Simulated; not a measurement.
**Bands by layer and vacuum level of the (110) face of NaBi (8-atom slab)**

Wanted: the bands by layer, the work function or ionisation potential, and valence spectra of the (110) face of NaBi (8-atom slab). Spin–orbit coupling is left out of the bands unless a step names it.

Method: DFT, LDA, plane-wave PAW, default files, scalar-relativistic.

### 1. Set-up

Symmetry: P4/mmm, No. 123, tetragonal system. Conventional cell: a = 3.405 Å, b = 3.405 Å, c = 4.867 Å, α = 90.00°, β = 90.00°, γ = 90.00°. Bi has 4 Bi at 3.41 Å and 8 Na at 3.42 Å nearest. Nearest to Na lie 4 Na at 3.41 Å and 8 Bi at 3.42 Å. Farther neighbours are not listed.

### 2. The crystal that the slab is cut from

The crystal itself, as given and without relaxation, is the reference for what the surface changes.

Contents of input.yaml:

```yaml
crystal:
  lattice:
    - [3.40520362, 0.0, 0.0]
    - [0.0, 3.40520362, 0.0]
    - [0.0, 0.0, 4.86713862]
  atoms:
    - { symbol: Bi, position: [0.0, 0.0, 0.0] }
    - { symbol: Na, position: [0.5, 0.5, 0.5] }
kpoints:
  mp_grid: { grid: [12, 12, 8] }
scf:
  occupations: { method: fermi_dirac, width: 0.05 }
  n_extra_bands: 12
hamiltonian:
  xc: lda
  pseudopotentials: { kind: paw }
output:
  forces: true
  stress: true
  efg: { contact_densities: true }
  dos:
    projected: true
    de: 0.05
    e_range: [-30, 12]
    nscf_kmesh: { grid: [16, 16, 12] }
```

Command:

```console
$ dft run input.yaml --threads 4 --pin off --max-ram 12288MiB --backend cpu --events-out ev --progress --plain --runs-dir out
```

Numbers of over 12 decimals in the logs are rounded to 6 here.

Output:

```text
scf.n_extra_bands = 12 over 12 filled bands (N_el = 24.0): the run solves 24 bands
Bi: output.efg is read without spin–orbit coupling, which moves field gradients at and beside such atoms by some per cent and up to a factor of two; PAW files take it under magnetization.noncollinear and magnetization.spin_orbit
Engine: dft, x86_64-unknown-linux-gnu
Pseudopotentials: kind: paw
Pseudopotential: Bi, paw, valence charge 15, recommended cutoff 420 eV (normal), Bi.paw
Pseudopotential: Na, paw, valence charge 9, recommended cutoff 420 eV (normal), Na.paw
Functional definition: SPW92
  exchange = slater_x
  correlation = pw_c
Crystal: 2 atoms, lattice volume = 56.436 Å³
Basis set: ecut = 420 eV, 1093 PW (Γ)
Bands: 24, of which v1, the nominal top of the filled ones, is band 12 counted from 1 (11 counted from 0)
Symmetry: 16 space group operations
Space group: P4/mmm (ITA 123), of the structure as read, at distance tolerance 3.8e-5 Å
k-points: 140 of 1152
Non-local potential: Bi, projectors of the file, l = 0: 2, l = 1: 2, l = 2: 2, l = 3: 2
Non-local potential: Na, projectors of the file, l = 0: 3, l = 1: 2, l = 2: 1
PAW form: soft (Blöchl's): semilocal exchange-correlation on the pseudo side does not see the compensation charge
PAW frozen core: Bi, regenerated for the run's functional, and the local potential with it (the file was generated under x = pbe(κ = 0.804, μ = 0.219515), c = pbe(β = 0.066725))
PAW frozen core: Na, regenerated for the run's functional, and the local potential with it (the file was generated under x = pbe(κ = 0.804, μ = 0.219515), c = pbe(β = 0.066725))
PAW one-centre angular grid: Bi, 590 points (default); XC on 64 Gauss nodes
PAW one-centre angular grid: Na, 110 points (default); XC on 64 Gauss nodes
Initial density: superposition of atomic densities (neutral atoms: chi_scale 0, normalization atom), corrected by the library's trained network
Initial wavefunctions: pseudopotential atomic-orbital guess
Functional: x = slater, c = lda
SCF iter   1: F=—  HF=-13553.156077 eV  |F-HF|=—  |Δ(HF+E_count)|=         —  Δρ=6.06e-3  dr2=1.90e-2  ethr=1.77e-3  ⟨swp⟩=6.0  Hψ=15392  notcnv=0  defer=347
preconditioner: auto → Kerker (q_TF=auto, 2.366 Å⁻¹)  [metal: Δε(μ)=0.077 eV  Ē_g=14.706 eV  σ=0.050 eV  W_gap=0.35  n_scr=14 (ndim 8)  ℏωp=12.1 eV  f_vac=0.000  D(μ)=0.77/eV (n_scr^D=2)]
SCF iter   2: F=—  HF=-13553.148424 eV  |F-HF|=—  |Δ(HF+E_count)|=   7.65e-3  Δρ=2.85e-3  dr2=7.81e-3  ethr=7.93e-5  ⟨swp⟩=2.6  Hψ=5763  notcnv=0  defer=642
SCF iter   3: F=—  HF=-13553.146107 eV  |F-HF|=—  |Δ(HF+E_count)|=   2.32e-3  Δρ=8.80e-4  dr2=1.60e-3  ethr=3.25e-5  ⟨swp⟩=1.8  Hψ=2989  notcnv=0  defer=642
SCF iter   4: F=—  HF=-13553.145596 eV  |F-HF|=—  |Δ(HF+E_count)|=   5.11e-4  Δρ=3.10e-4  dr2=1.99e-4  ethr=6.67e-6  ⟨swp⟩=1.7  Hψ=2715  notcnv=0  defer=642
SCF iter   5: F=—  HF=-13553.145533 eV  |F-HF|=—  |Δ(HF+E_count)|=   6.32e-5  Δρ=1.47e-4  dr2=2.64e-5  ethr=8.30e-7  ⟨swp⟩=1.8  Hψ=2741  notcnv=0  defer=642
SCF iter   6: F=—  HF=-13553.145518 eV  |F-HF|=—  |Δ(HF+E_count)|=   1.50e-5  Δρ=3.38e-5  dr2=1.01e-6  ethr=1.10e-7  ⟨swp⟩=1.8  Hψ=2722  notcnv=0  defer=642
SCF iter   7: F=-13553.145518 eV  HF=-13553.145518 eV  |F-HF|=4.56e-8  |Δ(HF+E_count)|=   4.62e-8  Δρ=9.66e-6  dr2=8.29e-8  ethr=4.17e-10  ⟨swp⟩=10.5  Hψ=19248  notcnv=0
SCF 1 converged in 7 iterations: F = -13553.145518 eV  dr2 = 8.29e-8
  greatest PAW one-centre occupation: 0.999 electrons in one spin orbital (limit 2), on the Na atom at site 1 (counted from 0), in its partial waves of l = 0
NSCF: frozen V_eff on 315 k-points
SCF converged after 7 iterations
Free energy (F): -13553.145518 eV
Harris-Foulkes:  -13553.145518 eV  (|F-HF|=4.56e-8)
Internal energy: -13553.139805 eV  (E = F + TS)
E sigma→0 (E₀):  -13553.142661 eV
Entropy (-TS):   -0.005712 eV (-2.856 meV/atom)
Fermi energy:    7.418208 eV
--- Per-component energies (eV) ---
  E_band       = -324.708385
  E_kinetic    = 424.533126
  E_local      = -2782.854731  (includes V_loc(G=0)·N_el)
  E_nonlocal   = 679.295263
  E_hartree    = 939.010948
  E_xc         = -188.520593
  E_vxc        = -194.180591  (∫ρ·V_xc dr)
  E_paw        = -10597.644516  (= ΣΔE_a)
  E_vpaw       = -329.520946  (= ΣTr[D̂ρ^β])
  E_aug_tail   = -0.000557  (compensation charges beyond the density's cutoff)
  E_ewald      = -2027.094751
  E_core_change = 0.136005  (= ΣΔE_core)
  E_smearing   = -0.005712  (= −TS)
  E_closure    = -0.000000  (closes the sum)
  Σ components = -13553.145518   (vs F -13553.145518, Δ=0.00e0)
--- Forces (eV/Å), atoms counted from 1 ---
  atom   1  Bi    -0.00000000     0.00000000     0.00000000
  atom   2  Na     0.00000000    -0.00000000    -0.00000000
  max |Σ_I F_I| component: 9.08e-29 eV/Å
--- Stress (GPa, compression-positive) ---
       -2.280999       0.000000       0.000000
        0.000000      -2.280999       0.000000
        0.000000       0.000000      -1.416203
  P = ⅓ Tr σ = -1.9927 GPa (-19.927 kbar)
--- PAW observables at the nuclei: V_zz in 10²¹ V/m², potentials from the cell's mean, atoms counted from 1 ---
  atom   1  Bi V_zz =   -69.998242   η = 0.0000   by run symmetry: allowed
            electrostatic potential = -17827.494733 V   contact ρ = 17837430.429504 e/Å³
  atom   2  Na V_zz =    -0.272851   η = 0.0000   by run symmetry: allowed
            electrostatic potential = -979.548386 V   contact ρ = 5837.472035 e/Å³
--- Band table (eV; the first three rows and the last of 140) ---
  k-point 0: bands = [... 8 lower, -14.8713, -4.5348, 5.4699, 7.8638, 10.3538, 10.3538, 13.7037, 14.2681, ... 8 higher]
  k-point 1: bands = [... 8 lower, -14.8712, -4.5095, 4.9009, 8.6918, 10.3774, 10.3774, 13.7623, 14.3486, ... 8 higher]
  k-point 2: bands = [... 8 lower, -14.8711, -4.4467, 4.0593, 10.3085, 10.4362, 10.4362, 13.9158, 14.5903, ... 8 higher]
  k-point 139: bands = [... 8 lower, -14.8106, -1.3855, 5.1051, 5.1051, 7.2852, 10.5328, 11.0118, 11.0118, ... 8 higher]
```

It took 5.7 s on 4 threads of Intel Xeon Platinum 8488C (Sapphire Rapids), shared host; peak memory 0.55 GiB.

In the SCF lines HF is the Harris–Foulkes energy and dr2 the Hartree energy of the density residual, in eV; the loop may stop once dr2 is under the threshold and the program's other checks hold. Hψ counts applications of the Hamiltonian.

This step gave:

| Quantity | Value |
| --- | --- |
| free energy | -13553.1455 eV |
| energy at zero smearing | -13553.1427 eV |
| smearing term TS | 0.005712 eV |
| Fermi energy | 7.418 eV |
| symmetry operations | 16 |
| pressure | -1.993 GPa |
| zero of energy | Fermi level |
| share of occupied states in no projected shell | 0.0027 of the occupied states in the window |
| DOS at the Fermi level | 0.7391 states/eV/cell |

Simulated valence spectra by photon energy, shown to 13 eV, since a deeper line would dwarf them at some energies; the 100 % can be that line's tail at the edge; this run's widths, added to any smearing of the DOS itself: Gaussian 0.2 eV, Lorentzian 0.1 eV plus 0.05 an eV of depth. Table of intensity by binding energy, zero at the Fermi level; values in % of the maximum within 13 eV:

```tsv
binding energy (eV)	21.2 eV	40.8 eV	1486.7 eV	2984.3 eV	9251.7 eV
-1	1.71	5.68	4.84	4.16	2.48
0	37.5	39.8	35.6	36.1	30.9
1	91.7	91.4	81.4	83.6	72.9
2	99.6	99.7	89.5	91.5	79.6
3	76.1	78.5	70.1	70.9	60.9
4	28.7	33.9	29.7	29.3	23.9
5	2.54	9.68	8.64	7.39	4.44
6	1.27	9.35	8.62	7.19	4.07
7	1.10	10.2	10.1	8.46	5.02
8	1.72	11.8	13.9	12.2	8.43
9	8.88	17.6	41.0	39.8	37.3
10	22.1	28.2	87.3	87.1	86.7
11	15.6	29.8	79.6	78.4	76.0
12	-	24.2	37.2	34.1	27.6
```

Recipe: projected DOS times atomic cross section and asymmetry factor (linear light, 54.7° from the polarisation), occupied states only, Fermi edge at 300 K, a Lorentzian width of 0.1 eV growing by 0.05 eV per eV of binding energy, and a resolution of 0.2 eV. Curves are cut 10 eV under the photon energy, above any shell that the free atom's threshold puts out of reach, or at the lower edge of the window: 11.2 eV at 21.2 eV, 25.9 eV at 40.8 eV, 25.9 eV at 1486.7 eV, 25.9 eV at 2984.3 eV and 25.9 eV at 9251.7 eV. Matrix elements of the solid and inelastic losses aren't modelled, nor non-dipole terms, which matter above 3 keV.

How the area divides among the shells (%):

```tsv
shell	21.2 eV	40.8 eV	1486.7 eV	2984.3 eV	9251.7 eV
Bi 6s	11.8	0.2	2.3	3.1	7.6
Bi 6p	87.6	2.8	3.0	4.0	8.1
Bi 5d	0.0	81.8	88.9	90.9	83.7
Na 2p	0.0	15.0	5.7	2.0	0.5
```

At the Fermi level the DOS is 0.74 states/eV a cell, and on the broadened curves Bi 6p holds 90 % of the total there.

### 3. Relaxation

System of this step: NaBi. The cell holds 8 atoms: 4 Na and 4 Bi. Cell: a = 4.867 Å, b = 4.816 Å, c = 23.224 Å, α = 90.0°, β = 90.0°, γ = 90.0°. It derives from NaBi. How the cell was made: stoichiometric; both faces alike. Regions: L1, 2 atoms (1 Na and 1 Bi); L2, 2 atoms (1 Na and 1 Bi); L3, 2 atoms (1 Na and 1 Bi); rest, 2 atoms (1 Na and 1 Bi). Vacuum lies along c.

The cut or typed positions aren't at rest, and spectra shift with geometry, so the relaxation comes first. 4 atoms are held to stand for the bulk.

Contents of input.yaml:

```yaml
crystal:
  lattice:
    - [4.86713862, 0.0, 0.0]
    - [0.0, 4.815685142, 0.0]
    - [0.0, 0.0, 23.2235277131]
  atoms:
    - { symbol: Na, position: [0.5, 0.5, 0.655521758] }
    - { symbol: Bi, position: [1.0, 0.0, 0.655521758] }
    - { symbol: Na, position: [0.5, 0.0, 0.551840586] }
    - { symbol: Bi, position: [1.0, 0.5, 0.551840586] }
    - { symbol: Na, position: [0.5, 0.5, 0.448159414] }
    - { symbol: Bi, position: [1.0, 0.0, 0.448159414] }
    - { symbol: Na, position: [0.5, 0.0, 0.344478242] }
    - { symbol: Bi, position: [1.0, 0.5, 0.344478242] }
kpoints:
  mp_grid: { grid: [6, 6, 1] }
scf:
  occupations: { method: fermi_dirac, width: 0.05 }
  n_extra_bands: 8
hamiltonian:
  xc: lda
  pseudopotentials: { kind: paw }
output:
  forces: true
  write_potential: true
  volumetric_format: []
relax:
  f_tol: 0.03
  max_steps: 45
  constraints: [{ sites: [2, 3, 4, 5] }]
```

Output:

```text
[...]
Crystal: 8 atoms, lattice volume = 544.327 Å³
Basis set: ecut = 420 eV, 10609 PW (Γ)
Bands: 56, of which v1, the nominal top of the filled ones, is band 48 counted from 1 (47 counted from 0)
Symmetry: 8 space group operations
[...]
k-points: 16 of 36
[...]
SCF iter   1: F=—  HF=-54211.068669 eV  |F-HF|=—  |Δ(HF+E_count)|=         —  Δρ=3.75e-3  dr2=7.74e-2  ethr=1.77e-3  ⟨swp⟩=9.7  Hψ=3668  notcnv=0  defer=5
[...]
SCF iter   6: F=-54211.042327 eV  HF=-54211.042327 eV  |F-HF|=3.48e-7  |Δ(HF+E_count)|=   1.87e-6  Δρ=1.03e-5  dr2=1.11e-6  ethr=1.71e-8  ⟨swp⟩=10.3  Hψ=7880  notcnv=0
SCF 1 converged in 6 iterations: F = -54211.042327 eV  dr2 = 1.11e-6
[...]
relax step   1: F+E_penalty+E_count = -54211.04232662 eV  Δ(F+E_penalty+E_count) = +0.000e0 eV  max|allowed force component| = 1.007e0 eV/Å  Δτ_max = 0.0000 Å  (6 SCF iters, dr2 threshold 2.25e-5 eV, accepted)
[...]
iter 1 solved again at ethr=6.42e-5 eV; its pass at ethr=3.10e-3 eV (dr2=6.16e-2 eV) is discarded
[...]
SCF iter   5: F=-54211.369441 eV  HF=-54211.369449 eV  |F-HF|=7.98e-6  |Δ(HF+E_count)|=   7.36e-6  Δρ=2.05e-5  dr2=1.15e-5  ethr=5.22e-8  ⟨swp⟩=12.3  Hψ=8967  notcnv=0
SCF 2 converged in 5 iterations: F = -54211.369441 eV  dr2 = 1.15e-5
relax step   2: F+E_penalty+E_count = -54211.36944072 eV  Δ(F+E_penalty+E_count) = -3.271e-1 eV  max|allowed force component| = 6.073e-1 eV/Å  Δτ_max = 0.1958 Å  (5 SCF iters, dr2 threshold 6.33e-5 eV, accepted)
SCF iter   1: F=—  HF=-54211.497631 eV  |F-HF|=—  |Δ(HF+E_count)|=         —  Δρ=2.11e-3  dr2=7.27e-2  ethr=6.44e-4  ⟨swp⟩=6.6  Hψ=2498  notcnv=0  defer=15
[...]
SCF iter   5: F=-54211.482210 eV  HF=-54211.482214 eV  |F-HF|=3.84e-6  |Δ(HF+E_count)|=   8.57e-6  Δρ=1.98e-5  dr2=5.19e-6  ethr=2.40e-8  ⟨swp⟩=12.3  Hψ=9169  notcnv=0
SCF 3 converged in 5 iterations: F = -54211.482210 eV  dr2 = 5.19e-6
relax step   3: F+E_penalty+E_count = -54211.48220967 eV  Δ(F+E_penalty+E_count) = -1.128e-1 eV  max|allowed force component| = 8.052e-2 eV/Å  Δτ_max = 0.1950 Å  (5 SCF iters, dr2 threshold 2.31e-5 eV, accepted)
SCF iter   1: F=—  HF=-54211.484139 eV  |F-HF|=—  |Δ(HF+E_count)|=         —  Δρ=2.64e-4  dr2=1.03e-3  ethr=1.15e-5  ⟨swp⟩=4.1  Hψ=1692  notcnv=0  defer=21
[...]
SCF iter   5: F=-54211.483974 eV  HF=-54211.483974 eV  |F-HF|=1.88e-9  |Δ(HF+E_count)|=   2.94e-8  Δρ=1.63e-6  dr2=2.27e-8  ethr=1.04e-10  ⟨swp⟩=10.2  Hψ=6907  notcnv=0
SCF 4 converged in 5 iterations: F = -54211.483974 eV  dr2 = 2.27e-8
relax step   4: F+E_penalty+E_count = -54211.48397383 eV  Δ(F+E_penalty+E_count) = -1.764e-3 eV  max|allowed force component| = 1.401e-2 eV/Å  Δτ_max = 0.0227 Å  (5 SCF iters, accepted)
NSCF: frozen V_eff on 16 k-points
the band table was solved once a step of the walk had ended and its energy, with any forces and stress, was formed, with the checks that follow a solve (4541 applications of the Hamiltonian). They found nothing against the state; the energy, forces and stress were not computed again (output.eigenvalues in the input reference)
WARN: The output density's exchange-correlation potential varies sharply where the density is thin. Do not read a vacuum level from v_tot or v_xc, or from such a field of the output density. On a cell that repeats whose density bears no net charge and no dipole along the vacuum's axis use v_es (v_loc + v_h of the components); under efield.dipole_correction with no amplitude use v_es + v_field, which holds any externa [...]
SCF converged after 5 iterations
Free energy (F): -54211.483974 eV
[...]
Internal energy: -54211.464585 eV  (E = F + TS)
E sigma→0 (E₀):  -54211.474279 eV
Entropy (-TS):   -0.019389 eV (-2.424 meV/atom)
Fermi energy:    1.218919 eV
[...]
--- Forces (eV/Å), atoms counted from 1 ---
  atom   1  Na     0.00000000     0.00000000     0.01401102
  atom   2  Bi     0.00000000     0.00000000    -0.01355733
  atom   3  Na     0.00000000     0.00000000    -0.10607693
  atom   4  Bi     0.00000000     0.00000000     0.25919974
  atom   5  Na     0.00000000     0.00000000     0.10607693
  atom   6  Bi     0.00000000     0.00000000    -0.25919974
  atom   7  Na     0.00000000     0.00000000    -0.01401102
  atom   8  Bi     0.00000000     0.00000000     0.01355733
  max |Σ_I F_I| component: 3.82e-17 eV/Å
--- Band table (eV; the first three rows and the last of 16) ---
  k-point 0: bands = [... 44 lower, -0.4747, -0.1879, 0.1724, 1.4483, 1.4935, 1.6473, 1.7303, 2.4895, ... 4 higher]
  k-point 1: bands = [... 44 lower, -0.4541, -0.0598, 0.8956, 1.3286, 1.4076, 1.7621, 2.1578, 2.6923, ... 4 higher]
  k-point 2: bands = [... 44 lower, -0.3230, 0.2920, 1.1231, 1.2125, 1.3545, 1.9559, 2.6864, 3.0579, ... 4 higher]
  k-point 15: bands = [... 44 lower, -0.9373, -0.9373, -0.7950, -0.7950, 2.1644, 2.1644, 2.8002, 2.8002, ... 4 higher]
--- Relaxed structure (4 steps of the walk, 4 accepted, 0 SCFs on fresh bases) ---
  F+E_penalty+E_count = -54211.48397383 eV   max|allowed force component| = 1.401e-2 eV/Å
  atoms:
    - { symbol: Na, position: [0.5, 0.5, 0.656493] }
    - { symbol: Bi, position: [1.0, 0, 0.639673] }
    - { symbol: Na, position: [0.5, 0.0, 0.551840586] }
    - { symbol: Bi, position: [1.0, 0.5, 0.551840586] }
    - { symbol: Na, position: [0.5, 0.5, 0.448159414] }
    - { symbol: Bi, position: [1.0, 0.0, 0.448159414] }
    - { symbol: Na, position: [0.5, 0, 0.343507] }
    - { symbol: Bi, position: [1.0, 0.5, 0.360327] }
```

It took 15 s on 4 threads; peak memory 1.2 GiB.

The steps of the relaxation:

```tsv
step	energy less that of the first step (eV)	largest force component (eV/Å)
1	0.0000	1.0068
2	-0.3271	0.6073
3	-0.4399	0.0805
4	-0.4416	0.0140
```

Forces are held to the 8 operations that the run works with; a distortion that breaks them can't arise in this run.

The atoms that moved most (Å):

```tsv
atom	dx	dy	dz	length
Bi2	0.000	0.000	-0.368	0.368
Bi8	0.000	0.000	0.368	0.368
Na7	0.000	0.000	-0.023	0.023
Na1	0.000	0.000	0.023	0.023
```

This step gave:

* free energy: -54211.4840 eV
* energy at zero smearing: -54211.4743 eV
* smearing term TS: 0.01939 eV
* Fermi energy: 1.219 eV
* symmetry operations: 8
* work function, upper face: 3.395 eV
* work function, lower face: 3.395 eV

The relaxation ends 55 meV an atom lower, with a largest force component of 0.014 eV/Å on the free atoms.

(Continued in part 2 of 4.)

[Logs are printed without paths, hosts, clocks, repeated set-up lines and the standing remarks that a program may print on its own settings, such as how far it seeks lower states.]

[Hosts, paths, dates, database ids (printed as entryN), source tags and the programs' standing remarks are cut or masked in the printed files.]

[Maps of the electrostatic potential energy from the program leave out the sawtooth potential of an applied field or a dipole correction, so their vacuum need not be flat; work functions include it.]
